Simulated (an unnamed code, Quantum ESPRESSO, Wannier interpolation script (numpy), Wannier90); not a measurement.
# Berry curvature and Hall response of MnO, part 2 of 3

Wanted: a Wannier model of MnO with spin–orbit coupling, checked against the run, and its Hall response.

Quantum ESPRESSO and Wannier90; PBE, plane waves, spinors with spin–orbit coupling; Wannier interpolation.

So far. Step 2 (Self-consistent run): The run ends ferromagnetic, in the typed pattern.

### Step 7. Check of the interpolation

Level of this step: PBE plane-wave DFT on spinors with spin-orbit coupling, PseudoDojo norm-conserving fully relativistic potentials; Wannier interpolation (Wannier90).

Before any sum the model is held against the path.

Input file w.win:

```
(the same file with)
geninterp = true
```

Command:

```
> OMP_NUM_THREADS=1 postw90.x w > geninterp.out
```

The log of the run:

```text
[excerpt: banners, tables of k-points and intermediate centres left out]
                                    SYSTEM
                                    ------
                              Lattice Vectors (Ang)
                    a_1     2.971294  -1.716981   0.000000
                    a_2     2.971294   1.716981   0.000000
                    a_3    -1.984629   0.000000   2.810309
                   Unit Cell Volume:      28.67446  (Ang^3)
                        Reciprocal-Space Vectors (Ang^-1)
                    b_1     1.057315  -1.829719   0.746671
                    b_2     1.057315   1.829719   0.746671
                    b_3    -0.000000   0.000000   2.235763
 *----------------------------------------------------------------------------*
 |   Site       Fractional Coordinate          Cartesian Coordinate (Ang)     |
 +----------------------------------------------------------------------------+
 | mn   1   0.50020   0.50020   0.50067   |    1.97884   0.00000   1.40702    |
 | o    1   0.74980   0.74980   0.24934   |    3.96093  -0.00000   0.70071    |
 *----------------------------------------------------------------------------*
 *-------------------------------- POSTW90 -----------------------------------*
 |  Number of Wannier Functions               :                20             |
 |  Number of electrons per state             :                 1             |
 |  Scissor shift applied to conduction bands :             0.000             |
 |  Number of valence bands                   :       not defined             |
 |  Fermi energy (eV)                         :             0.000             |
 |  Output verbosity (1=low, 5=high)          :                 1             |
 |  Timing Level (1=low, 5=high)              :                 1             |
[... cut ...]
 *------------------------Generic Band Interpolation--------------------------*
 |  Compute Properties at given k-points      :                 T             |
 |  Calculate band gradients                  :                 F             |
 |  Write data into a single file             :                 T             |
 *----------------------------------------------------------------------------*
 *---------------------------------- K-MESH ----------------------------------*
 +----------------------------------------------------------------------------+
 |                    Distance to Nearest-Neighbour Shells                    |
 |                    ------------------------------------                    |
 |          Shell             Distance (Ang^-1)          Multiplicity         |
 |          -----             -----------------          ------------         |
 +----------------------------------------------------------------------------+
 | The b-vectors are chosen automatically                                     |
 | The following shells are used:                       1,  2,  3,  4         |
 +----------------------------------------------------------------------------+
 |                        Shell   # Nearest-Neighbours                        |
 |                        -----   --------------------                        |
 |                          1               2                                 |
 |                          2               2                                 |
 |                          3               4                                 |
 |                          4               4                                 |
 +----------------------------------------------------------------------------+
 | Completeness relation is fully satisfied [Eq. (B1), PRB 56, 12847 (1997)]  |
 +----------------------------------------------------------------------------+
 |                  b_k Vectors (Ang^-1) and Weights (Ang^2)                  |
 |                  ----------------------------------------                  |
 |            No.         b_k(x)      b_k(y)      b_k(z)        w_b           |
 |            ---        --------------------------------     --------        |
 +----------------------------------------------------------------------------+
 |                           b_k Directions (Ang^-1)                          |
 |                           -----------------------                          |
 |            No.           x           y           z                         |
 |            ---        --------------------------------                     |
 +----------------------------------------------------------------------------+
 Reading restart information from file w.chk :
 written on   at 21:33:29 ... done
 *---------------------------------------------------------------------------*
 |                      Generic Band Interpolation routines                  |
 *---------------------------------------------------------------------------*
 |                                All done.                                  |
 *---------------------------------------------------------------------------*
 *===========================================================================*
 *===========================================================================*
 All done: postw90 exiting
```

Wannier model against the run's bands. Electronic bands along the path, in eV, zero at the Fermi level; # counts the bands kept:

```
  point     #8     #9    #10    #11   #12   #13   #14   #15
      Γ  -2.74  -1.31  -0.02  -0.01  0.00  0.03  1.83  1.83
halfway  -2.63  -1.39  -1.16  -0.36  1.53  1.85  1.90  2.00
      C  -2.58  -2.29  -1.74  -1.38  0.54  1.79  1.95  2.75
halfway  -2.58  -2.48  -0.80  -0.79  1.61  1.96  1.98  2.90
     C2  -2.62  -2.30  -1.66  -1.35  0.57  1.82  2.00  2.67
halfway  -2.52  -2.30  -1.63  -1.62  0.58  1.78  2.19  2.61
     Y2  -2.46  -2.03  -1.76  -1.75  0.61  1.83  2.28  2.55
halfway  -2.60  -0.99  -0.80  -0.78  1.11  1.17  2.06  2.79
      Γ  -2.74  -1.31  -0.02  -0.01  0.00  0.03  1.83  1.83
halfway  -2.74  -1.44  -0.34  -0.32  0.92  1.74  1.76  1.83
     M2  -2.57  -2.48  -0.81  -0.78  1.67  1.94  1.98  2.88
```

The same for DFT:

```
point     #8     #9    #10    #11   #12   #13   #14   #15
    Γ  -2.74  -1.31  -0.02  -0.01  0.00  0.03  1.83  1.83
    C  -2.59  -2.29  -1.75  -1.37  0.57  1.79  1.95  2.75
   C2  -2.63  -2.30  -1.67  -1.34  0.60  1.82  1.99  2.66
   Y2  -2.46  -2.04  -1.76  -1.76  0.53  1.85  2.28  2.54
    Γ  -2.74  -1.31  -0.02  -0.01  0.00  0.03  1.83  1.83
   M2  -2.56  -2.48  -0.81  -0.78  1.64  1.95  1.98  2.91
```

Read from the output:

- miss along the path near the Fermi energy, r.m.s.: 0.0521 eV
- miss along the path near the Fermi energy, largest: 0.2377 eV

### Step 8. Hall conductivity by postw90

postw90 sums the same curvature point by point at zero temperature, here on a coarse mesh as a check of size and sign.

Input file w.win:

```
(the same file with)
berry = true
berry_task = ahc
berry_kmesh = 20 20 20
fermi_energy_min = 8.3408
fermi_energy_max = 10.3408
fermi_energy_step = 0.1
```

Command:

```
> OMP_NUM_THREADS=1 mpirun -n 2 postw90.x w > ahc.out
```

The log of the run:

```text
[excerpt: banners, tables of k-points and intermediate centres left out]
                                    SYSTEM
                                    ------
                              Lattice Vectors (Ang)
                    a_1     2.971294  -1.716981   0.000000
                    a_2     2.971294   1.716981   0.000000
                    a_3    -1.984629   0.000000   2.810309
                   Unit Cell Volume:      28.67446  (Ang^3)
                        Reciprocal-Space Vectors (Ang^-1)
                    b_1     1.057315  -1.829719   0.746671
                    b_2     1.057315   1.829719   0.746671
                    b_3    -0.000000   0.000000   2.235763
 *----------------------------------------------------------------------------*
 |   Site       Fractional Coordinate          Cartesian Coordinate (Ang)     |
 +----------------------------------------------------------------------------+
 | mn   1   0.50020   0.50020   0.50067   |    1.97884   0.00000   1.40702    |
 | o    1   0.74980   0.74980   0.24934   |    3.96093  -0.00000   0.70071    |
 *----------------------------------------------------------------------------*
 *-------------------------------- POSTW90 -----------------------------------*
 |  Number of Wannier Functions               :                20             |
 |  Number of electrons per state             :                 1             |
 |  Scissor shift applied to conduction bands :             0.000             |
 |  Number of valence bands                   :       not defined             |
 |  Fermi energy     :      21 steps from    8.341 to   10.341 eV             |
 |  Output verbosity (1=low, 5=high)          :                 1             |
 |  Timing Level (1=low, 5=high)              :                 1             |
[... cut ...]
 ==========   -64.4021    -0.0000    87.5021
 Fermi energy (ev):    9.3408
  Points triggering refinement:    6( 0.07%)
 AHC (S/cm)       x          y          z
 ==========   -13.2339     0.0000   -15.2198
 Fermi energy (ev):    9.4408
  Points triggering refinement:    0( 0.00%)
 AHC (S/cm)       x          y          z
 ==========    -5.8390    -0.0000     8.6282
 Fermi energy (ev):    9.5408
  Points triggering refinement:    0( 0.00%)
 AHC (S/cm)       x          y          z
 ==========    -3.6544    -0.0000     5.4396
 Fermi energy (ev):    9.6408
  Points triggering refinement:    0( 0.00%)
 AHC (S/cm)       x          y          z
 ==========    -1.8048    -0.0000     2.5915
 Fermi energy (ev):    9.7408
  Points triggering refinement:    0( 0.00%)
 AHC (S/cm)       x          y          z
 ==========    -1.0093    -0.0000     1.3816
 Fermi energy (ev):    9.8408
  Points triggering refinement:    0( 0.00%)
 AHC (S/cm)       x          y          z
 ==========    -0.4355    -0.0000     0.2950
 Fermi energy (ev):    9.9408
  Points triggering refinement:    0( 0.00%)
 AHC (S/cm)       x          y          z
 ==========     7.6103    -0.0000   -11.4714
 Fermi energy (ev):   10.0408
  Points triggering refinement:    0( 0.00%)
 AHC (S/cm)       x          y          z
 ==========    12.7418    -0.0000   -16.9741
 Fermi energy (ev):   10.1408
  Points triggering refinement:    0( 0.00%)
 AHC (S/cm)       x          y          z
 ==========    16.0347    -0.0000   -20.9874
 Fermi energy (ev):   10.2408
  Points triggering refinement:    0( 0.00%)
 AHC (S/cm)       x          y          z
 ==========    19.6438     0.0000   -29.2216
 Fermi energy (ev):   10.3408
  Points triggering refinement:    0( 0.00%)
 AHC (S/cm)       x          y          z
 ==========    27.5589    -0.0000   -35.1966
 *===========================================================================*
 *===========================================================================*
 All done: postw90 exiting
```

T = 0 K, mesh [20, 20, 20]. Anomalous Hall conductivity against shift of the Fermi energy, zero at the Fermi energy typed for the model:

```
shift of the Fermi energy (eV)  yz (S/cm)  xy (S/cm)
                        -1.000        -19       45.3
                        -0.900       -241        350
                        -0.800      -28.6      -18.8
                        -0.700       92.7       -152
                        -0.600       17.2      -33.5
                        -0.500      -33.8        9.6
                        -0.400      -50.7        114
                        -0.300        -66       76.5
                        -0.200       -5.1       15.6
                        -0.100      -64.4       87.5
                         0.000      -13.2      -15.2
                         0.100       -5.8        8.6
                         0.200       -3.7        5.4
                         0.300       -1.8        2.6
                         0.400         -1        1.4
                         0.500       -0.4        0.3
                         0.600        7.6      -11.5
                         0.700       12.7        -17
                         0.800         16        -21
                         0.900       19.6      -29.2
                         1.000       27.6      -35.2
```

The scan is centred on the Fermi energy typed for the model. At zero temperature and on this coarse mesh it is a rough check.

### Step 9. Sums over the zone

Now the model is summed over the zone. Several meshes show the convergence; the finer ones use the symmetry of the state to skip equivalent points.

A script takes Wannier90's subspace and gauge as they are, with no iterations of its own, and reads the exact spin matrices. Pairs of states closer than 0.02 eV are damped in the spin and orbital sums (the key broadening serves the optics alone). Meshes are rounded to multiples of the Wannier mesh, and the results are averaged over the point group, which imposes its zeros and equalities. Vectors are given as (σ_yz, σ_zx, σ_xy). The axis is that of the majority spin, which the programs print as a positive magnetization (up less down electrons); the magnetic moment of electrons points against their spin, so papers that count along it give the other sign.

Input file berry.in:

```
seed = w
model = wannier90
reduce_mesh = true
fermi_energy = 9.34078
temperature = 200
threads = 2
electrons = 13
moments = -2.327 -0.000 3.295  -0.121 0.000 0.171
meshes = 15 15 15  35 35 35  55 55 55
outer_window = -10.03 26.76
frozen_window = -10.03 12.34
broadening = 0.05
plane = -0.0 -0.5 -0.5  0 1 0  0 0 1
plane_points = 61
node_window = 0.2
node_mesh = 14
```

Command:

```
> python berry.py berry.in
```

The log of the run:

```text
Wannier interpolation of Berry-phase quantities

 bands 32, functions 20, k-points 125 (5 5 5), neighbours 12
 states in the outer window: 28 to 30; frozen: 16 to 18
 subspace: Omega_I = 14.2841 A^2 [...]; least singular value of the projections 1.57e-01; [...]; share on the trial orbitals 0.9494
 total spread 21.4896 A^2
   n      centre (A)                     spread (A^2)
   1    2.1832    0.0000    2.1180     4.5615
   2    1.0902    0.0000    2.0204     3.5875
   3    1.9777    0.0000    1.3556     0.5997
   4    1.9722    0.0000    1.3349     0.7381
   5    1.9778    0.0000    1.4289     0.5851
   6    1.9789    0.0000    1.4412     0.7296
[...]
sums are averaged over 2 operations of the point group (1 with time reversal)
 Fermi level of the model for 13 electrons at 200 K: 9.3398 eV (-1 meV from the typed one)
 model ready after 5 s

 anomalous Hall conductivity at the Fermi level (S/cm)
   mesh            T = 0: yz          zx          xy    |  T: yz          zx          xy       seconds   points summed
   15   15   15        -25.2         0.0        32.3  |       -30.9         0.0        40.1       1.2      3375
   35   35   35        -25.8         0.0        30.9  |       -22.4         0.0        31.4       7.4     21875
   55   55   55        -23.6         0.0        32.8  |       -24.1         0.0        31.8      28.1     83875
 mesh 15 15 15: spin Hall z:xy x:yz y:zx     -12.7      -6.9      -7.4; orbital    -392.0    -561.6    -555.1; Nernst  -0.148   0.000   0.189
 mesh 35 35 35: spin Hall z:xy x:yz y:zx     -12.2      -5.0      -5.7; orbital    -406.3    -538.4    -543.2; Nernst  -0.101   0.000   0.116
 mesh 55 55 55: spin Hall z:xy x:yz y:zx     -12.3      -5.0      -5.5; orbital    -405.9    -534.6    -540.6; Nernst  -0.096   0.000   0.126
 largest part removed by the averaging on the shifted mesh 15 15 15 (noise of model and mesh): ahc 6, shc 5, ohc 47

 at the Fermi level, T = 200 K: states below 13.000, density of states 0.078 /eV a cell
 anomalous Nernst conductivity yz zx xy (A/(m K)):    -0.096     0.000     0.126
 plasma energies xx yy zz (eV):    0.224    0.202    0.247
 spin moment of the model (muB):   -2.883    0.000    4.083
 orbital moment about the atoms (muB):  -0.0032   0.0000   0.0045
 spin Hall conductivity ((hbar/e) S/cm); rows current, columns field
   x         0.0        9.0        0.0
            -9.4        0.0       -5.0
             0.0        6.3        0.0
   y        26.7        0.0       -6.0
             0.0      -11.5        0.0
            -5.5        0.0       -2.7
   z         0.0      -12.3        0.0
            11.7        0.0        9.8
             0.0       -9.1        0.0
 orbital (atom-centred) Hall conductivity ((hbar/e) S/cm); rows current, columns field
   x         0.0       42.4        0.0
            71.3        0.0     -534.6
             0.0      525.1        0.0
   y        28.0        0.0      490.7
             0.0      -51.9        0.0
          -540.6        0.0       17.3
   z         0.0     -405.9        0.0
           418.9        0.0       18.9
             0.0        8.0        0.0
 Berry curvature dipole D_ab:   0.0000   0.0078   0.0000  -0.0059   0.0000   0.0003   0.0000   0.0016   0.0000

[...]
curvature map on 61 x 61 points: largest |Omega| x y z (A^2)      179.2      235.7      234.7

 touching points of neighbouring bands within 0.2 eV: 2 found (0 s; the search isn't exhaustive)
    k (fractional)              lower band  E-EF (eV)  Chern number
  -0.0164   0.0622   0.0087       12      -0.045 line or unresolved
  -0.0120  -0.0235   0.0244       13      -0.007 line or unresolved

 done after 44 s
```

Elapsed: 44 s, on 2 threads; peak memory 0.22 GiB.

The model misses the run's bands near the Fermi energy by more than 50 meV r.m.s. or 400 meV, so its sums are not taken as properties.

Numbers from this step:

| Quantity | Value |
| --- | --- |
| least singular value of the projections | 0.1570 |
| miss along the path near the Fermi energy, r.m.s. | 0.0521 eV |
| miss along the path near the Fermi energy, largest | 0.2377 eV |

(Part 2 of 3 ends here.)

[Logs and program files are shortened in this print: banners, set-up blocks, solver, clock and traceback lines can be left out without a mark of their own.]

[Logs are printed without paths, hosts, clocks, repeated set-up lines and the standing remarks that a program may print on its own settings, such as how far it seeks lower states.]

[Hosts, paths, dates, database ids (printed as entryN), source tags and the programs' standing remarks are cut or masked in the printed files.]

[Where a cell is said to come from a database of computed structures, the database is the Materials Project.]

[Lattice constants of own cells that a recipe calls measured were typed without a cited source.]

[This study's Quantum ESPRESSO runs used version 7.5.]
